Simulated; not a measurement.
# Te2Pd (layers cut from the bulk crystal): band gap by G0W0 on HSE06, part 2 of 2

How far does one-shot GW move the HSE06 gap of Te2Pd (layers cut from the bulk crystal)?

HSE06, then G0W0 on it, plane waves, PAW. Known limits of the many-body steps: finite bands, screening cutoff and k mesh; no spin-orbit coupling in G0W0; no spin polarisation; screening cutoff under 40 eV.

So far. Step 2 (The starting point: HSE06): Over mesh and listed points the gap is 0.469 eV, from k = Γ to k = (0.233, 0.233, 0.000). The least direct gap found is 0.945 eV, at k = (0.200, 0.000, 0.000). On the 3×3×1 mesh alone the same run gives 0.848 eV, so that mesh misses an edge of HSE06: 0.848 − 0.469 = +0.379 eV. The program's warnings for this run: xc potential rough in thin density.

In doubt: masses and optical values from hybrid runs of this build are listed as unsure, which bears on the screening that GW takes from such a start.

### Step 3. G0W0 on the 6×6×1 mesh

G0W0 replaces the xc potential by a self-energy built once from the orbitals of the start. Levels are corrected in the window of bands that the input names, at points of the mesh.

This step: G0W0 on HSE06, plane waves, PAW.

File input.yaml:

```yaml
crystal:
  lattice:
    - [3.9732966514, 0.0, 0.0]
    - [-1.9866483257, 3.4409758369, 0.0]
    - [0.0, 0.0, 28.8]
  atoms:
    - { symbol: Te, position: [0.6666666667, 0.3333333333, 0.4514001764] }
    - { symbol: Pd, position: [0.0, 0.0, 0.5] }
    - { symbol: Te, position: [0.3333333333, 0.6666666667, 0.5485998236] }
  periodic: [true, true, false]
kpoints:
  mp_grid: { grid: [6, 6, 1] }
hamiltonian:
  xc: hse06
scf:
  occupations: { method: fixed }
gw:
  n_empty_bands: 217
  ecut_chi: 39
  qp_bands: [v2, c2]
  qp_kpoints: band_edges
  screening: { model: contour_deformation }
```

On the command line:

```bash
$ dft run input.yaml --threads 4 --pin off --max-ram 17510MiB --backend cpu --events-out ev --progress --plain --runs-dir out
```

Numbers of over 12 decimals in the logs are rounded to 6 here.

The log of the run:

```text
[...]
Crystal: 3 atoms, lattice volume = 393.754 Å³
Basis set: ecut = 420 eV, 7789 PW (Γ)
Bands: 30, of which v1, the nominal top of the filled ones, is band 25 counted from 1 (24 counted from 0)
Symmetry: 12 space group operations
[...]
k-points: 7 of 36
[...]
SCF iter   1: F=—  HF=-20933.465463 eV  |F-HF|=—  |Δ(HF+E_count)|=         —  Δρ=2.85e-3  dr2=4.64e-2  ethr=1.77e-3  ⟨swp⟩=15.1  Hψ=1045  notcnv=0
[...]
SCF iter   5: F=-20933.461350 eV  HF=-20933.461346 eV  |F-HF|=4.70e-6  |Δ(HF+E_count)|=   4.40e-5  Δρ=3.01e-5  dr2=3.02e-6  ethr=8.84e-8  ⟨swp⟩=4.7  Hψ=604  notcnv=0  defer=16
SCF 1 stopped early in 5 iterations: F = -20933.461350 eV  dr2 = 3.02e-6
[...]
Frozen-core exchange: fock
SCF iter   1: F=—  HF=-20944.842498 eV  |F-HF|=—  |Δ(HF+E_count)|=         —  Δρ=2.72e-3  dr2=3.69e-2  ethr=6.04e-8  ⟨swp⟩=15.4  Hψ=1394  notcnv=0
[...]
SCF iter   7: F=-20944.843186 eV  HF=-20944.843187 eV  |F-HF|=1.17e-7  |Δ(HF+E_count)|=   2.09e-5  Δρ=7.87e-6  dr2=5.20e-6  ethr=1.65e-8  ⟨swp⟩=4.3  Hψ=690  notcnv=0
SCF 2 stopped early in 7 iterations: F = -20944.843186 eV  dr2 = 5.20e-6
[...]
hybrid outer 1: dexx = +1.158e-2 eV, tail = 1.35e-4 eV
[...]
Frozen-core exchange: fock
SCF iter   1: F=—  HF=-20944.843674 eV  |F-HF|=—  |Δ(HF+E_count)|=         —  Δρ=5.42e-5  dr2=5.15e-6  ethr=1.35e-6  ⟨swp⟩=3.3  Hψ=481  notcnv=0
[...]
SCF iter   4: F=-20944.843676 eV  HF=-20944.843676 eV  |F-HF|=8.95e-10  |Δ(HF+E_count)|=   4.26e-8  Δρ=8.03e-7  dr2=2.42e-8  ethr=3.84e-10  ⟨swp⟩=4.6  Hψ=552  notcnv=0  defer=6
SCF 3 converged in 4 iterations: F = -20944.843676 eV  dr2 = 2.42e-8
[...]
NSCF: frozen V_eff on 7 k-points
Exchange-term sweep: 0 of 7 (spin, k) points
Exchange-term sweep: 1 of 7 (spin, k) points
Exchange-term sweep: 2 of 7 (spin, k) points
Exchange-term sweep: 3 of 7 (spin, k) points
Exchange-term sweep: 4 of 7 (spin, k) points
Exchange-term sweep: 5 of 7 (spin, k) points
Exchange-term sweep: 6 of 7 (spin, k) points
Exchange-term sweep: 7 of 7 (spin, k) points
G₀W₀ screening: q 1/7
[... further progress lines ...]
[...]
Free energy (F): -20944.843676 eV
Frozen-core exchange: fock
[...]
Internal energy: -20944.843676 eV  (E = F + TS)
E sigma→0 (E₀):  -20944.843676 eV
Fermi energy:    -4.814143 eV
[...]
--- Band table (eV; the first three rows and the last of 7) ---
  k-point 0: bands = [... 21 lower, -7.5792, -5.6857, -4.8141, -4.8141, -2.7656, -2.7656]
  k-point 1: bands = [... 21 lower, -7.8209, -6.1227, -5.3350, -5.2930, -4.1063, -2.9268]
  k-point 2: bands = [... 21 lower, -8.3833, -7.6728, -6.4678, -6.2260, -3.8765, -2.9874]
  k-point 6: bands = [... 21 lower, -9.2703, -7.7210, -7.4872, -7.4872, -3.9813, -3.9813]
  the weakly bound empty levels are not read free of the cell's end (exact_exchange)
  guard bands above this table: 3 of the run's 30 bands. The solve was not asked for them (output.publish_guard_bands: true or output.eigenvalues: true publishes all)
--- G₀W₀: contour deformation, 7 samples at zero and on the imaginary axis and 1 off it, 36 q-points, 217 empty bands' worth ---
  eigenvalues of the whole cell's RPA ε∞ on this k-mesh (on a slab, of 1 + 4πα/V) = 1.1806, 7.8507, 7.8507; static W/v taken at q = 0 is 0.337657
  bands read: the sum over 242 bands ends inside a degenerate multiplet in 1 slot, whose members it reads at an even weight; the widest, k=6: bands 242 to 243 (counted from 1) at 1/2 each
  gw.qp_kpoints: band_edges: 7 of 7 stored k-points solved, in 1 pass; an edge of the gap read off the rows below is read off those points alone
    ik  band        ε_KS         Σx   Σc(E_QP)       V_xc       Z   E_QP_lin       E_QP  E_QP is
     0    24     -4.8141   -15.7141     0.8611   -15.1956  0.7004    -4.4767    -4.4716  root
     0    25     -4.8141   -15.7141     0.8611   -15.1956  0.7004    -4.4767    -4.4716  root
     0    26     -2.7656   -16.2288    -2.3361   -19.2325  0.6719    -2.0856    -2.0979  root
     0    27     -2.7656   -16.2288    -2.3361   -19.2325  0.6719    -2.0856    -2.0979  root
     1    24     -5.3350   -16.9635     1.2952   -16.0637  0.6904    -4.9498    -4.9396  root
     1    25     -5.2930   -14.2153     1.0253   -13.3950  0.6888    -5.0903    -5.0880  root
     1    26     -4.1063   -15.3322    -1.9967   -17.9570  0.6993    -3.4433    -3.4782  root
     1    27     -2.9268   -15.1219    -2.5218   -18.2504  0.6727    -2.2946    -2.3201  root
     2    24     -6.4678   -17.3034     1.8012   -15.9200  0.6873    -6.0613    -6.0500  root
     2    25     -6.2260   -16.3167     1.4883   -15.1518  0.6755    -5.9073    -5.9025  root
     2    26     -3.8765   -14.8879    -2.1533   -17.6245  0.6886    -3.2641    -3.2933  root
     2    27     -2.9874   -14.9214    -2.6123   -18.1238  0.6801    -2.3747    -2.3974  root
     3    24     -7.1347   -15.8600     1.8334   -14.3864  0.6761    -6.7739    -6.7749  root
     3    25     -6.8224   -14.8608     1.6847   -13.4593  0.6819    -6.5406    -6.5392  root
     3    26     -3.4267   -15.4095    -2.5741   -18.5587  0.6600    -2.8227    -2.8516  root
     3    27     -2.9790   -15.1002    -2.6323   -18.3274  0.6571    -2.3831    -2.3841  root
     4    24     -6.8461   -20.2705     2.2741   -18.5284  0.6900    -6.3168    -6.3142  root
     4    25     -5.4559   -15.7125     1.2415   -14.7715  0.6888    -5.1606    -5.1554  root
     4    26     -3.9981   -14.1658    -2.2485   -16.9749  0.6935    -3.4068    -3.4375  root
     4    27     -3.6454   -14.5857    -2.3393   -17.5019  0.6823    -3.0420    -3.0685  root
     5    24     -7.3738   -19.3835     2.5668   -17.3150  0.6560    -6.8922    -6.8755  root
     5    25     -6.5478   -17.1111     1.8609   -15.6277  0.6773    -6.1791    -6.1702  root
     5    26     -4.0395   -14.3183    -2.2400   -17.1202  0.6921    -3.4498    -3.4775  root
     5    27     -3.4047   -14.7754    -2.6533   -17.9870  0.6569    -2.8270    -2.8465  root
     6    24     -7.4872   -22.3269     3.0843   -19.8721  0.6596    -6.8819    -6.8575  root
     6    25     -7.4872   -22.3269     3.0843   -19.8721  0.6596    -6.8819    -6.8575  root
     6    26     -3.9813   -14.1398    -2.3921   -17.0817  0.6872    -3.4019    -3.4315  root
     6    27     -3.9813   -14.1398    -2.3921   -17.0817  0.6872    -3.4019    -3.4315  root
```

Wall time 6.2 min (4 threads of Arm Neoverse V1, shared host); peak memory 10 GiB; 23 min of CPU time.

Numbers from this step:

```yaml
bands_summed: 242
plane_waves_in_the_screening_matrix: 209
q_points_in_the_mesh: 36
g0w0_gap_over_the_corrected_points: 0.9934 eV
k_of_the_valence_top: 0, 0, 0
k_of_the_conduction_bottom: 0, 0.1667, 0
starting_gap_on_the_mesh: 0.7078 eV
z_at_the_valence_top: 0.7004
z_at_the_conduction_bottom: 0.6993
least_direct_g0w0_gap_over_the_corrected_points: 1.461 eV
```

Over all 7 irreducible mesh points the G0W0 gap is 0.993 eV, from k = Γ to k = (0.000, 0.167, 0.000). The HSE06 gap of this run on the mesh is 0.708 eV. The two states that bound the G0W0 gap lie that far apart at the start, so the correction of the gap is 0.993 − 0.708 = +0.285 eV. The start of this run differs from the step before in mesh (3×3×1 and 6×6×1).

Labels follow the order of the start: v1 is the top filled band, c1 the lowest empty one; levels that stay degenerate share a row, the window can cut a multiplet, doubted levels are not marked in this list, bands outside the window were not corrected, and the list may be a part of the corrected levels. The levels before and after the correction (eV, zero at the valence-band top of each column):

```csv
,conduction bottom,valence top
HSE06,0.71,0.00
G0W0,0.99,0.00
```

```csv
,level,occupation,energy (eV)
HSE06,Γ v2-v1,2,0.000
HSE06,Γ c1-c2,0,2.049
HSE06,(0 0.167 0) v2,2,-0.521
HSE06,(0 0.167 0) v1,2,-0.479
HSE06,(0 0.167 0) c1,0,0.708
HSE06,(0 0.167 0) c2,0,1.887
G0W0,Γ v2-v1,2,0.000
G0W0,Γ c1-c2,0,2.374
G0W0,(0 0.167 0) v2,2,-0.468
G0W0,(0 0.167 0) v1,2,-0.616
G0W0,(0 0.167 0) c1,0,0.993
G0W0,(0 0.167 0) c2,0,2.151
```

The parts of the quasiparticle energy for the two states that bound the G0W0 gap, in eV on the run's own scale (QP = start + Σx + Σc − Vxc, with Σc at the quasiparticle energy):

```csv
edge,k,band,start,Σx,Σc,Vxc,Z,QP
valence top,Γ,24,−4.814,−15.714,0.861,−15.196,0.700,−4.472
conduction bottom,"(0.000, 0.167, 0.000)",26,−4.106,−15.332,−1.997,−17.957,0.699,−3.478
```

For a hybrid start, Vxc holds its share of exact exchange.

### Step 4. Side by side

Each gap is the least one over the points named; times are wall times on shared hosts, not benchmarks. A G0W0 time includes the run's own self-consistent start. Runs with listed points see these and the mesh alone, so an edge that moves elsewhere is missed.

```csv
level,mesh,"files, cutoff","bands summed, screening",points,gap (eV),valence top,conduction bottom,least direct gap (eV),time
HSE06,3×3×1,"soft_2 PAW, 420 eV",-,mesh and listed points,0.469,Γ,"(0.233, 0.233, 0.000)",0.945,55 s
G0W0@HSE06,6×6×1,"soft_2 PAW, 420 eV","242, 39 eV",all 7 irreducible mesh points,0.993,Γ,"(0.000, 0.167, 0.000)",1.461,6.2 min
```

### Step 5. Results

- HSE06 gap over mesh and listed points: 0.469 eV, from k = Γ to k = (0.233, 0.233, 0.000)
- G0W0@HSE06 gap over all 7 irreducible mesh points: 0.993 eV, from k = Γ to k = (0.000, 0.167, 0.000)
- GW settings: 6×6×1 mesh, 217 empty bands, screening to 39 eV
- known limits: finite bands, screening cutoff and k mesh; no spin-orbit coupling in G0W0; no spin polarisation; screening cutoff under 40 eV

In words: Over all 7 irreducible mesh points the G0W0 gap is 0.993 eV, from k = Γ to k = (0.000, 0.167, 0.000). The HSE06 gap of this run on the mesh is 0.708 eV. The two states that bound the G0W0 gap lie that far apart at the start, so the correction of the gap is 0.993 − 0.708 = +0.285 eV. The valence state moves by −4.472 − (−4.814) = +0.342 eV and the conduction state by −3.478 − (−4.106) = +0.628 eV, on the run's own scale; how far single levels stand from their limit in bands is not shown. Over mesh and listed points, HSE06 puts the conduction bottom at k = (0.233, 0.233, 0.000), where no G0W0 correction was computed. The G0W0 gap over the whole zone is therefore not known from this run; at its settings it can only be equal to or under the 0.993 eV found, and no correction is carried over from another point. For the start itself the gap is 0.469 eV over mesh and listed points and 0.708 eV on the mesh of the G0W0 run, in runs that differ in mesh (3×3×1 and 6×6×1). No second run with other bands and screening cutoff is shown, so the distance to the basis limit is not known. On another start, G0W0@PBE runs of this series (6×6×1 mesh, soft_2 PAW; not shown as steps) give 0.742 eV with 218 bands and 36 eV and 0.831 eV with 493 bands and 65 eV. G0W0 on other starts in this series, not shown as steps and not all at these settings: 0.742 eV on PBE (6×6×1, soft_2 PAW, 218 bands, 36 eV). Two runs of this series at another level, not shown as steps, test spin-orbit coupling. With spin-orbit coupling the gap by band count is closed; without it, 0.176 eV. What spin-orbit coupling does to the G0W0 levels was not computed, so no sum with the G0W0 gap is formed. The G0W0 runs are scalar-relativistic. The runs have no spin polarisation, and the cell holds Pd; whether a magnetic state lies lower is not shown here. Where d states form a band edge, one-shot GW is known to depend on its start; the orbital character of the edges was not analysed here. No pair of G0W0 runs that differ in the mesh alone is shown (6×6×1 is a supercell whose nearest images lie 24 Å apart), so the error from the mesh is not known here. G0W0 is shown with one set of atomic data (soft_2 PAW), so the error from the files is not known here. A screening cutoff under 40 eV is crude: G0W0@HSE06 with 242 bands at 39 eV.

[Paths, hosts, dates, memory and timing lines, banners, echoed tables and standing remarks are left out of the program output.]

[Logs are printed without paths, hosts, clocks, repeated set-up lines and the standing remarks that a program may print on its own settings, such as how far it seeks lower states.]

[Runs of the session that timed out or met a known fault of the program may be left out.]

[Cells called generated may have been cut or substituted from an entry of the Crystallography Open Database or the Materials Project.]

[Hosts, paths, dates, database ids (printed as entryN), source tags and the programs' standing remarks are cut or masked in the printed files.]
